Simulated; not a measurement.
## LiF (Fm-3m): V_Li-H2, q = +1

How does the lattice of LiF (Fm-3m) respond to V_Li-H2 at charge +1, and which states lie at the filling edge? The model is a cell of 54 host atoms with 1 Li taken out and 2 H put in.

Main program and level: unnamed code; plane-wave PAW DFT, PBEsol; relaxation and single points of a defect supercell at fixed charge in a uniform background.

## 1. The starting structure

The cell holds 55 atoms: 26 Li, 27 F and 2 H. Its edges and angles: a = 8.499 Å, b = 8.499 Å, c = 8.499 Å, α = 60.0°, β = 60.0°, γ = 60.0°. It derives from LiF (space group Fm-3m). Nearest the centre at fractional (0.667, 0.667, 0.333): H54 at 1.02 Å, H55 at 1.02 Å, F28 at 2.00 Å, F32 at 2.00 Å, F44 at 2.00 Å, F34 at 2.00 Å, F46 at 2.00 Å, F50 at 2.00 Å. The cell carries charge +1.

Screening for the image-charge correction: ε∞ = 2.09, ε0 = 9.46, from a response run on this crystal (DFPT, PBEsol) at that run's own cell.

The cell's shortest repeat is 8.5 Å.

Spin is on, and the cell's moment is fixed at 2 μB.

## 2. Relaxation, PBEsol

Each atom starts 0.05 Å or so off its site in a random direction: a symmetric start keeps its symmetry, and would miss off-centre moves and Jahn–Teller distortions. Forces are taken at one point at (¼, ¼, ¼). The cell holds 1 electron fewer than the neutral one, with a uniform background that keeps it neutral on the whole. The moment is locked at 2 μB to get this spin state; other moments, where tried, are runs of their own.

Contents of qp1_M2.relax/input.yaml:

```yaml
crystal:
  lattice:
    - [0.0, 6.00988155, 6.00988155]
    - [6.00988155, 0.0, 6.00988155]
    - [6.00988155, 6.00988155, 0.0]
  atoms:
    - { symbol: Li, position: [0.0, 0.0, 0.0] }
    - { symbol: F, position: [0.16666667, 0.16666667, 0.16666667] }
    - { symbol: Li, position: [0.0, 0.0, 0.33333333] }
    - { symbol: F, position: [0.16666667, 0.16666667, 0.5] }
    - { symbol: Li, position: [0.0, 0.0, 0.66666667] }
    - { symbol: F, position: [0.16666667, 0.16666667, 0.83333333] }
    - { symbol: Li, position: [0.0, 0.33333333, 0.0] }
    - { symbol: F, position: [0.16666667, 0.5, 0.16666667] }
    - { symbol: Li, position: [0.0, 0.33333333, 0.33333333] }
    - { symbol: F, position: [0.16666667, 0.5, 0.5] }
    - { symbol: Li, position: [0.0, 0.33333333, 0.66666667] }
    - { symbol: F, position: [0.16666667, 0.5, 0.83333333] }
    - { symbol: Li, position: [0.0, 0.66666667, 0.0] }
    - { symbol: F, position: [0.16666667, 0.83333333, 0.16666667] }
    - { symbol: Li, position: [0.0, 0.66666667, 0.33333333] }
    - { symbol: F, position: [0.16666667, 0.83333333, 0.5] }
    - { symbol: Li, position: [0.0, 0.66666667, 0.66666667] }
    - { symbol: F, position: [0.16666667, 0.83333333, 0.83333333] }
    - { symbol: Li, position: [0.33333333, 0.0, 0.0] }
    - { symbol: F, position: [0.5, 0.16666667, 0.16666667] }
    - { symbol: Li, position: [0.33333333, 0.0, 0.33333333] }
    - { symbol: F, position: [0.5, 0.16666667, 0.5] }
    - { symbol: Li, position: [0.33333333, 0.0, 0.66666667] }
    - { symbol: F, position: [0.5, 0.16666667, 0.83333333] }
    - { symbol: Li, position: [0.33333333, 0.33333333, 0.0] }
    - { symbol: F, position: [0.5, 0.5, 0.16666667] }
    - { symbol: Li, position: [0.33333333, 0.33333333, 0.33333333] }
    - { symbol: F, position: [0.5, 0.5, 0.5] }
    - { symbol: Li, position: [0.33333333, 0.33333333, 0.66666667] }
    - { symbol: F, position: [0.5, 0.5, 0.83333333] }
    - { symbol: Li, position: [0.33333333, 0.66666667, 0.0] }
    - { symbol: F, position: [0.5, 0.83333333, 0.16666667] }
    - { symbol: Li, position: [0.33333333, 0.66666667, 0.33333333] }
    - { symbol: F, position: [0.5, 0.83333333, 0.5] }
    - { symbol: Li, position: [0.33333333, 0.66666667, 0.66666667] }
    - { symbol: F, position: [0.5, 0.83333333, 0.83333333] }
    - { symbol: Li, position: [0.66666667, 0.0, 0.0] }
    - { symbol: F, position: [0.83333333, 0.16666667, 0.16666667] }
    - { symbol: Li, position: [0.66666667, 0.0, 0.33333333] }
    - { symbol: F, position: [0.83333333, 0.16666667, 0.5] }
    - { symbol: Li, position: [0.66666667, 0.0, 0.66666667] }
    - { symbol: F, position: [0.83333333, 0.16666667, 0.83333333] }
    - { symbol: Li, position: [0.66666667, 0.33333333, 0.0] }
    - { symbol: F, position: [0.83333333, 0.5, 0.16666667] }
    - { symbol: Li, position: [0.66666667, 0.33333333, 0.33333333] }
    - { symbol: F, position: [0.83333333, 0.5, 0.5] }
    - { symbol: Li, position: [0.66666667, 0.33333333, 0.66666667] }
    - { symbol: F, position: [0.83333333, 0.5, 0.83333333] }
    - { symbol: Li, position: [0.66666667, 0.66666667, 0.0] }
    - { symbol: F, position: [0.83333333, 0.83333333, 0.16666667] }
    - { symbol: F, position: [0.83333333, 0.83333333, 0.5] }
    - { symbol: Li, position: [0.66666667, 0.66666667, 0.66666667] }
    - { symbol: F, position: [0.83333333, 0.83333333, 0.83333333] }
    - { symbol: H, position: [0.581631, 0.581631, 0.418369] }
    - { symbol: H, position: [0.581631, 0.751703, 0.248297] }
  host:
    repeats: [3, 3, 3]
    atoms:
      - { symbol: Li, position: [0.0, 0.0, 0.0] }
      - { symbol: F, position: [0.5, 0.5, 0.5] }
total_charge: 1
basis:
  ecutwfc: 420
  xc_grid: 2
hamiltonian:
  xc: pbesol
  pseudopotentials: { kind: paw, paw: { folder: soft_1 }, xc_functional: pbe }
kpoints:
  mp_grid: { grid: [1, 1, 1], shift: [0.25, 0.25, 0.25] }
magnetization:
  spin_polarized: true
  initial_magnetization: 2
  spin_locking: { lock_magnetization: hard }
scf:
  occupations: { method: fixed }
  max_iter: 100
output:
  forces: true
  charged_corrections:
    epsilon: 2.09
    static_epsilon: 9.46
    defect_position: [0.666667, 0.666667, 0.333333]
relax:
  f_tol: 0.02
  max_steps: 80
  random_displacement: { amplitude: 0.05, seed: 6519 }
checkpoint:
  write: "../qp1_M2.relax.run"
  compress: false
  write_wavefunctions: true
  write_every: 100000
```

The run is started by

```bash
$ dft run input.yaml --threads 4 --pin off --max-ram 7536MiB --backend cpu --events-out ev --progress --plain --runs-dir out
```

Numbers of over 12 decimals in the logs are rounded to 6 here.

Output:

```text
[... repeated set-up lines and file paths are left out, and long positions are rounded to six places ...]
Engine: dft, aarch64-unknown-linux-gnu
Pseudopotentials: kind: paw
Pseudopotential: Li, paw, valence charge 3, recommended cutoff 420 eV (normal), soft_1/Li.paw
Pseudopotential: F, paw, valence charge 7, recommended cutoff 420 eV (normal), soft_1/F.paw
Pseudopotential: H, paw, valence charge 1, recommended cutoff 420 eV (normal), soft_1/H.paw
Functional definition: PBEsol
  exchange = pbesol_x
  correlation = pbesol_c
Crystal: 55 atoms, lattice volume = 434.138 Å³
Basis set: ecut = 420 eV, 8441 PW (Γ), exchange–correlation on 120×120×120 points (8 copies of the dense FFT grid, shifted against one another)
Bands: 190, of which v1, the nominal top of the filled ones, is band 134 counted from 1 (133 counted from 0)
Symmetry: 1 space group operations
k-points: 1
Non-local potential: Li, projectors of the file, l = 0: 3, l = 1: 2, l = 2: 1
Non-local potential: F, projectors of the file, l = 0: 2, l = 1: 2, l = 2: 1
Non-local potential: H, projectors of the file, l = 0: 2, l = 1: 1
PAW form: soft (Blöchl's): semilocal exchange-correlation on the pseudo side does not see the compensation charge
PAW frozen core: F, regenerated for the run's functional, and the local potential with it (the file was generated under x = pbe(κ = 0.804, μ = 0.219515), c = pbe(β = 0.066725))
PAW one-centre angular grid: Li, 110 points (default); XC on 64 Gauss nodes
PAW one-centre angular grid: F, 110 points (default); XC on 64 Gauss nodes
PAW one-centre angular grid: H, 110 points (default); XC on 64 Gauss nodes
Initial density: superposition of atomic densities (chi_scale 0.1, normalization cell, long waves kept (reshape's long-wave potential 0.17 eV rms))
Starting moments: Σ|m| = 2 μB on 55 of 55 sites
Initial wavefunctions: pseudopotential atomic-orbital guess
Functional: x = pbesol(κ = 0.804, μ = 0.123457), c = pbesol(β = 0.046)
SCF iter   1: F=—  HF=-26997.452318 eV  |F-HF|=—  |Δ(HF+E_count)|=         —  Δρ=4.55e-2 (↑2.74e-2 ↓4.55e-2)  dr2=1.85e1  dr2_m=8.75e-1  M=2.000 μB ∫|m|=2.003 μB  β_m=0.30  ethr=3.10e-3  ⟨swp⟩=4.0  Hψ=1185  notcnv=0  defer=94
preconditioner: auto → Resta (q_TF=auto, 2.518 Å⁻¹)  ε∞=3.2  [insulator: Δε(μ)=0.138 eV  Ē_g=15.216 eV  n_scr=112 (ndim 8)  ℏωp=22.7 eV  f_vac=0.000  ε∞_Penn≈3.2]
spin=Collinear: Resta preconditioning applied to the charge; magnetization (m = ρ↑ − ρ↓) channel mixes plain (no charge-response kernel on spin).
SCF iter   2: F=—  HF=-26997.363503 eV  |F-HF|=—  |Δ(HF+E_count)|=   8.88e-2  Δρ=3.93e-2 (↑2.09e-2 ↓3.93e-2)  dr2=1.01e1  dr2_m=9.60e-1  M=2.000 μB ∫|m|=2.018 μB  β_m=0.40  ethr=3.10e-3  ⟨swp⟩=2.0  Hψ=445  notcnv=0  defer=106
SCF iter   3: F=—  HF=-26998.311982 eV  |F-HF|=—  |Δ(HF+E_count)|=   9.48e-1  Δρ=3.16e-2 (↑1.60e-2 ↓3.16e-2)  dr2=6.29e0  dr2_m=6.41e-1  M=2.000 μB ∫|m|=2.033 μB  β_m=0.42  ethr=3.10e-3  ⟨swp⟩=2.0  Hψ=564  notcnv=0  defer=102
SCF iter   4: F=—  HF=-26998.449869 eV  |F-HF|=—  |Δ(HF+E_count)|=   1.38e-1  Δρ=2.53e-2 (↑6.51e-3 ↓2.53e-2)  dr2=2.88e0  dr2_m=5.22e-1  M=2.000 μB ∫|m|=2.053 μB  β_m=0.40  ethr=2.35e-3  ⟨swp⟩=2.0  Hψ=343  notcnv=0  defer=105
SCF iter   5: F=—  HF=-26998.389681 eV  |F-HF|=—  |Δ(HF+E_count)|=   6.02e-2  Δρ=1.94e-2 (↑3.98e-3 ↓1.94e-2)  dr2=1.82e0  dr2_m=3.48e-1  M=2.000 μB ∫|m|=2.070 μB  β_m=0.43  ethr=1.08e-3  ⟨swp⟩=2.0  Hψ=442  notcnv=0  defer=106
SCF iter   6: F=—  HF=-26998.302883 eV  |F-HF|=—  |Δ(HF+E_count)|=   8.68e-2  Δρ=1.98e-2 (↑4.04e-3 ↓1.98e-2)  dr2=1.51e0  dr2_m=3.45e-1  M=2.000 μB ∫|m|=2.059 μB  β_m=0.36  ethr=6.79e-4  ⟨swp⟩=2.0  Hψ=344  notcnv=0  defer=107
SCF iter   7: F=—  HF=-26998.306656 eV  |F-HF|=—  |Δ(HF+E_count)|=   3.77e-3  Δρ=1.55e-2 (↑2.19e-3 ↓1.55e-2)  dr2=1.03e0  dr2_m=2.41e-1  M=2.000 μB ∫|m|=2.070 μB  β_m=0.44  ethr=5.64e-4  ⟨swp⟩=2.0  Hψ=286  notcnv=0  defer=108
SCF iter   8: F=—  HF=-26998.291131 eV  |F-HF|=—  |Δ(HF+E_count)|=   1.55e-2  Δρ=1.10e-2 (↑1.92e-3 ↓1.10e-2)  dr2=4.49e-1  dr2_m=1.10e-1  M=2.000 μB ∫|m|=2.052 μB  β_m=0.39  ethr=3.85e-4  ⟨swp⟩=1.5  Hψ=397  notcnv=0  defer=102
SCF iter   9: F=—  HF=-26998.266094 eV  |F-HF|=—  |Δ(HF+E_count)|=   2.50e-2  Δρ=8.23e-3 (↑1.16e-3 ↓8.23e-3)  dr2=2.70e-1  dr2_m=6.63e-2  M=2.000 μB ∫|m|=2.053 μB  β_m=0.36  ethr=1.67e-4  ⟨swp⟩=2.0  Hψ=286  notcnv=0  defer=106
SCF iter  10: F=—  HF=-26998.265223 eV  |F-HF|=—  |Δ(HF+E_count)|=   8.71e-4  Δρ=9.98e-3 (↑6.84e-4 ↓9.98e-3)  dr2=3.18e-1  dr2_m=9.81e-2  M=2.000 μB ∫|m|=2.057 μB  β_m=0.31  ethr=1.01e-4  ⟨swp⟩=2.0  Hψ=286  notcnv=0  defer=108
SCF iter  11: F=—  HF=-26998.264030 eV  |F-HF|=—  |Δ(HF+E_count)|=   1.19e-3  Δρ=8.82e-3 (↑5.87e-4 ↓8.82e-3)  dr2=2.49e-1  dr2_m=7.42e-2  M=2.000 μB ∫|m|=2.056 μB  β_m=0.21  ethr=1.01e-4  ⟨swp⟩=1.0  Hψ=282  notcnv=0  defer=98
SCF iter  12: F=—  HF=-26998.261184 eV  |F-HF|=—  |Δ(HF+E_count)|=   2.85e-3  Δρ=6.67e-3 (↑4.42e-4 ↓6.67e-3)  dr2=1.31e-1  dr2_m=4.32e-2  M=2.000 μB ∫|m|=2.055 μB  β_m=0.25  ethr=9.30e-5  ⟨swp⟩=1.0  Hψ=282  notcnv=0  defer=98
SCF iter  13: F=—  HF=-26998.258408 eV  |F-HF|=—  |Δ(HF+E_count)|=   2.78e-3  Δρ=3.86e-3 (↑4.26e-4 ↓3.86e-3)  dr2=3.66e-2  dr2_m=1.49e-2  M=2.000 μB ∫|m|=2.055 μB  β_m=0.19  ethr=4.91e-5  ⟨swp⟩=2.0  Hψ=296  notcnv=0  defer=98
SCF iter  14: F=-26997.468308 eV  HF=-26998.279969 eV  |F-HF|=8.12e-1  |Δ(HF+E_count)|=   2.16e-2  Δρ=1.88e-2 (↑3.68e-4 ↓1.88e-2)  dr2=1.06e0  dr2_m=3.47e-1  M=2.000 μB ∫|m|=2.073 μB  β_m=0.25  ethr=1.37e-5  ⟨swp⟩=2.0  Hψ=422  notcnv=0  defer=108  recentre
SCF iter  15: F=-26997.889517 eV  HF=-26998.259878 eV  |F-HF|=3.70e-1  |Δ(HF+E_count)|=   2.01e-2  Δρ=1.34e-2 (↑2.25e-4 ↓1.34e-2)  dr2=4.99e-1  dr2_m=1.77e-1  M=2.000 μB ∫|m|=2.060 μB  β_m=0.62  ethr=1.37e-5  ⟨swp⟩=2.0  Hψ=290  notcnv=0  defer=107
SCF iter  16: F=-26998.241285 eV  HF=-26998.258515 eV  |F-HF|=1.72e-2  |Δ(HF+E_count)|=   1.36e-3  Δρ=3.01e-3 (↑2.00e-4 ↓3.01e-3)  dr2=2.40e-2  dr2_m=8.99e-3  M=2.000 μB ∫|m|=2.056 μB  β_m=0.52  ethr=1.37e-5  ⟨swp⟩=1.5  Hψ=338  notcnv=0  defer=100
SCF iter  17: F=-26998.206349 eV  HF=-26998.258443 eV  |F-HF|=5.21e-2  |Δ(HF+E_count)|=   7.25e-5  Δρ=4.67e-3 (↑9.96e-5 ↓4.67e-3)  dr2=6.76e-2  dr2_m=2.16e-2  M=2.000 μB ∫|m|=2.055 μB  β_m=0.34  ethr=8.95e-6  ⟨swp⟩=1.5  Hψ=283  notcnv=0  defer=98  recentre
SCF iter  18: F=-26998.239989 eV  HF=-26998.257954 eV  |F-HF|=1.80e-2  |Δ(HF+E_count)|=   4.89e-4  Δρ=2.79e-3 (↑9.73e-5 ↓2.79e-3)  dr2=2.35e-2  dr2_m=7.65e-3  M=2.000 μB ∫|m|=2.054 μB  β_m=0.34  ethr=8.95e-6  ⟨swp⟩=1.5  Hψ=283  notcnv=0  defer=98
[...]
SCF iter   5: F=—  HF=-27000.198879 eV  |F-HF|=—  |Δ(HF+E_count)|=   5.74e-6  Δρ=5.63e-4 (↑3.49e-4 ↓5.63e-4)  dr2=1.46e-3  dr2_m=3.02e-4  M=2.000 μB ∫|m|=2.105 μB  β_m=0.10  ethr=1.33e-6  ⟨swp⟩=2.0  Hψ=366  notcnv=0  defer=100
SCF iter   6: F=—  HF=-27000.198935 eV  |F-HF|=—  |Δ(HF+E_count)|=   5.62e-5  Δρ=2.90e-4 (↑1.65e-4 ↓2.90e-4)  dr2=4.05e-4  dr2_m=8.16e-5  M=2.000 μB ∫|m|=2.105 μB  β_m=0.21  ethr=5.45e-7  ⟨swp⟩=2.0  Hψ=501  notcnv=0  defer=100
SCF iter   7: F=—  HF=-27000.198914 eV  |F-HF|=—  |Δ(HF+E_count)|=   2.12e-5  Δρ=1.16e-4 (↑6.98e-5 ↓1.16e-4)  dr2=5.35e-5  dr2_m=1.52e-5  M=2.000 μB ∫|m|=2.106 μB  β_m=0.27  ethr=1.51e-7  ⟨swp⟩=2.0  Hψ=525  notcnv=0  defer=99
SCF iter   8: F=—  HF=-27000.199492 eV  |F-HF|=—  |Δ(HF+E_count)|=   5.78e-4  Δρ=6.74e-5 (↑4.80e-5 ↓6.74e-5)  dr2=1.47e-5  dr2_m=5.17e-6  M=2.000 μB ∫|m|=2.106 μB  β_m=0.41  ethr=2.00e-8  ⟨swp⟩=1.5  Hψ=442  notcnv=0  defer=99
SCF iter   9: F=—  HF=-27000.199497 eV  |F-HF|=—  |Δ(HF+E_count)|=   5.08e-6  Δρ=3.95e-5 (↑1.51e-5 ↓3.95e-5)  dr2=8.72e-6  dr2_m=1.24e-6  M=2.000 μB ∫|m|=2.106 μB  β_m=0.36  ethr=5.47e-9  ⟨swp⟩=2.0  Hψ=467  notcnv=0  defer=99
SCF iter  10: F=—  HF=-27000.199497 eV  |F-HF|=—  |Δ(HF+E_count)|=   6.24e-8  Δρ=1.83e-5 (↑7.39e-6 ↓1.83e-5)  dr2=1.80e-6  dr2_m=2.83e-7  M=2.000 μB ∫|m|=2.106 μB  β_m=0.33  ethr=3.25e-9  ⟨swp⟩=2.5  Hψ=501  notcnv=0  defer=99
SCF iter  11: F=—  HF=-27000.199497 eV  |F-HF|=—  |Δ(HF+E_count)|=   9.95e-8  Δρ=8.57e-6 (↑4.97e-6 ↓8.57e-6)  dr2=2.83e-7  dr2_m=7.17e-8  M=2.000 μB ∫|m|=2.106 μB  β_m=0.49  ethr=6.71e-10  ⟨swp⟩=1.5  Hψ=282  notcnv=0  defer=99
SCF iter  12: F=—  HF=-27000.199498 eV  |F-HF|=—  |Δ(HF+E_count)|=   1.78e-7  Δρ=1.47e-5 (↑2.73e-6 ↓1.47e-5)  dr2=1.07e-6  dr2_m=1.99e-7  M=2.000 μB ∫|m|=2.106 μB  β_m=0.44  ethr=3.73e-11  ⟨swp⟩=3.0  Hψ=844  notcnv=0  recentre
SCF iter  13: F=—  HF=-27000.199498 eV  |F-HF|=—  |Δ(HF+E_count)|=   3.27e-8  Δρ=1.58e-5 (↑1.65e-6 ↓1.58e-5)  dr2=1.28e-6  dr2_m=2.36e-7  M=2.000 μB ∫|m|=2.106 μB  β_m=0.32  ethr=1.05e-10  ⟨swp⟩=2.5  Hψ=427  notcnv=0  defer=99
iter 14 did not close the SCF: its close was put off for a magnetic moment that had not settled (scf_convergence_deferred on its scf_iter line)
SCF iter  14: F=-27000.199498 eV  HF=-27000.199498 eV  |F-HF|=5.87e-8  |Δ(HF+E_count)|=   1.20e-8  Δρ=3.81e-6 (↑6.21e-7 ↓3.81e-6)  dr2=7.36e-8  dr2_m=1.38e-8  M=2.000 μB ∫|m|=2.106 μB  β_m=0.29  ethr=3.73e-11  ⟨swp⟩=2.0  Hψ=831  notcnv=0
SCF iter  15: F=-27000.199498 eV  HF=-27000.199498 eV  |F-HF|=2.00e-10  |Δ(HF+E_count)|=  4.07e-10  Δρ=7.87e-7 (↑4.21e-7 ↓7.87e-7)  dr2=3.01e-9  dr2_m=6.78e-10  M=2.000 μB ∫|m|=2.106 μB  ethr=2.75e-11  ⟨swp⟩=2.0  Hψ=671  notcnv=0
SCF 26 converged in 15 iterations: F = -27000.199498 eV  dr2 = 3.01e-9
relax step  26: F+E_penalty+E_count = -27000.19949762 eV  Δ(F+E_penalty+E_count) = -3.597e-4 eV  max|allowed force component| = 1.417e-2 eV/Å  Δτ_max = 0.0196 Å  (15 SCF iters, accepted)
NSCF: frozen V_eff on 1 k-points
the band table was solved once a step of the walk had ended and its energy, with any forces and stress, was formed, with the checks that follow a solve (1776 applications of the Hamiltonian). They found nothing against the state; [...]
SCF converged after 15 iterations
Stability checked in part: among states of this total moment the steps that led to this state did not find it unstable. No probe was made; neither looks for a lower state of another moment (fixed_total_moment; see scf.lower_state_search)
Magnetization: 2.0000 μB (135.0000 up, 133.0000 down)
Absolute magnetization: 2.1059 μB (∫|ρ↑−ρ↓|, with the PAW one-centre terms)
Spin contamination: 0.0017 ħ² per cell (⟨S²⟩ above its minimum at these occupations)
Per-site moments (μB) at R_I (Å): [(0.00162898, 0.811940), (0.081436, 0.830048), (-0.000220519, 0.824680), [... 52 left out ...]
Free energy (F): -27000.199498 eV
Harris-Foulkes:  -27000.199498 eV  (|F-HF|=2.00e-10)
Internal energy: -27000.199498 eV  (E = F + TS)
E sigma→0 (E₀):  -27000.199498 eV
Fermi energy:    2.202721 (↑ 3.487015, ↓ 0.901436) eV
--- Per-component energies (eV) ---
  E_band       = -3100.105995
  E_kinetic    = 5813.898967
  E_local      = -17458.939693  (includes V_loc(G=0)·N_el)
  E_nonlocal   = 1859.736336
  E_hartree    = 6034.024253
  E_xc         = -2314.261633
  E_vxc        = -2989.555601  (∫ρ·V_xc dr)
  E_paw        = -5939.274537  (= ΣΔE_a)
  E_vpaw       = -2393.319424  (= ΣTr[D̂ρ^β])
  E_aug_tail   = 0.024909  (compensation charges beyond the density's cutoff)
  E_ewald      = -14996.554053
  E_core_change = 1.145952  (= ΣΔE_core)
  E_smearing   = -0.000000  (= −TS)
  E_closure    = -0.000000  (closes the sum)
  E_deformation_potential = 15.548048  (in the stress; not in F)
  Σ components = -27000.199498   (vs F -27000.199498, Δ=0.00e0)
--- Forces (eV/Å), atoms counted from 1 ---
  atom   1  Li     0.00037352    -0.00225435    -0.00018482
  atom   2  F     -0.00118657     0.00166687    -0.00106806
  [... 25 atoms left out ...]
  atom  28  F      0.00029386    -0.00020499     0.00700519
  [... 3 atoms left out ...]
  atom  32  F      0.00677136    -0.00080039     0.00131391
  [... 1 atom left out ...]
  atom  34  F      0.00229967    -0.00726384     0.00028916
  atom  35  Li     0.00111340     0.00017605     0.00088575
  [... 8 atoms left out ...]
  atom  44  F      0.00006098     0.00736237    -0.00123265
  [... 1 atom left out ...]
  atom  46  F     -0.00766179    -0.00055870    -0.00156589
  [... 3 atoms left out ...]
  atom  50  F      0.00023222    -0.00155366    -0.00986436
  [... 1 atom left out ...]
  atom  52  Li     0.00362240     0.00632820    -0.00053836
  [... 1 atom left out ...]
  atom  54  H     -0.00109923    -0.00113323     0.01416706
  atom  55  H     -0.00066787    -0.00037785    -0.01108473
  max |Σ_I F_I| component: 2.93e-5 eV/Å
--- Charged-cell corrections in eV (Makov–Payne, q = +1.000 e, ε = 9.460) ---
  F (periodic)     = -27000.199498  (uncorrected; the corrections below are reported, never added to it)
  E_corr1          = +0.290309  (monopole, q²α_M/2εL)
  F Makov-Payne    = -26999.909188  (F + E_corr1; no measured alignment; for a localised charge, not one spread in a band: unchecked)
  no potential alignment in this run, which stands beside a crystal: run the host's input off dft write-host-input, and read the two finished runs by dft place-levels (neither reads a slab, a wire or a sheet, whose cell leaves a vacuum)
--- Band table (eV) ---
  k-point 0 ↑: bands = ["-39.2559", "-39.2201", "-39.1872", "-39.1749", [... 182 left out ...] "18.4311", "18.4882", "18.8589", "19.0874"]
  k-point 0 ↓: bands = ["-39.2537", "-39.2177", "-39.1879", "-39.1759", [... 182 left out ...] "18.4448", "18.5054", "18.8785", "19.0962"]
--- Relaxed structure (26 steps of the walk, 24 accepted, 0 SCFs on fresh bases) ---
  F+E_penalty+E_count = -27000.19949762 eV   max|allowed force component| = 1.417e-2 eV/Å
  atoms:
    - { symbol: Li, position: [-0.002375, 0.000805, -0.001275] }
    - { symbol: F, position: [0.163229, 0.166574, 0.163986] }
    [... 25 atoms left out ...]
    - { symbol: F, position: [0.511107, 0.514268, 0.484947] }
    [... 3 atoms left out ...]
    - { symbol: F, position: [0.482023, 0.846987, 0.154612] }
    [... 1 atom left out ...]
    - { symbol: F, position: [0.482200, 0.847063, 0.511233] }
    - { symbol: Li, position: [0.326763, 0.674775, 0.668278] }
    [... 8 atoms left out ...]
    - { symbol: F, position: [0.843765, 0.485345, 0.154541] }
    [... 1 atom left out ...]
    - { symbol: F, position: [0.843907, 0.485436, 0.511223] }
    [... 3 atoms left out ...]
    - { symbol: F, position: [0.818524, 0.821711, 0.177357] }
    [... 1 atom left out ...]
    - { symbol: Li, position: [0.663088, 0.666402, 0.666303] }
    [... 1 atom left out ...]
    - { symbol: H, position: [0.617707, 0.620927, 0.378478] }
    - { symbol: H, position: [0.704040, 0.707265, 0.291613] }
```

Wall time 5.2 min (4 threads of Arm Neoverse V1, shared host); peak memory 1.2 GiB.

(Continued in part 2 of 2.)

[Logs are printed without paths, hosts, clocks, repeated set-up lines and the standing remarks that a program may print on its own settings, such as how far it seeks lower states.]

[Hosts, paths, dates, database ids (printed as entryN), source tags and the programs' standing remarks are cut or masked in the printed files.]

[A defect's name tells the site on which it was built; relaxed atoms can leave that site.]

[For some hosts the program warned that the k-mesh of the response run may be too coarse for force constants and the static dielectric constant; such warnings are not shown here.]
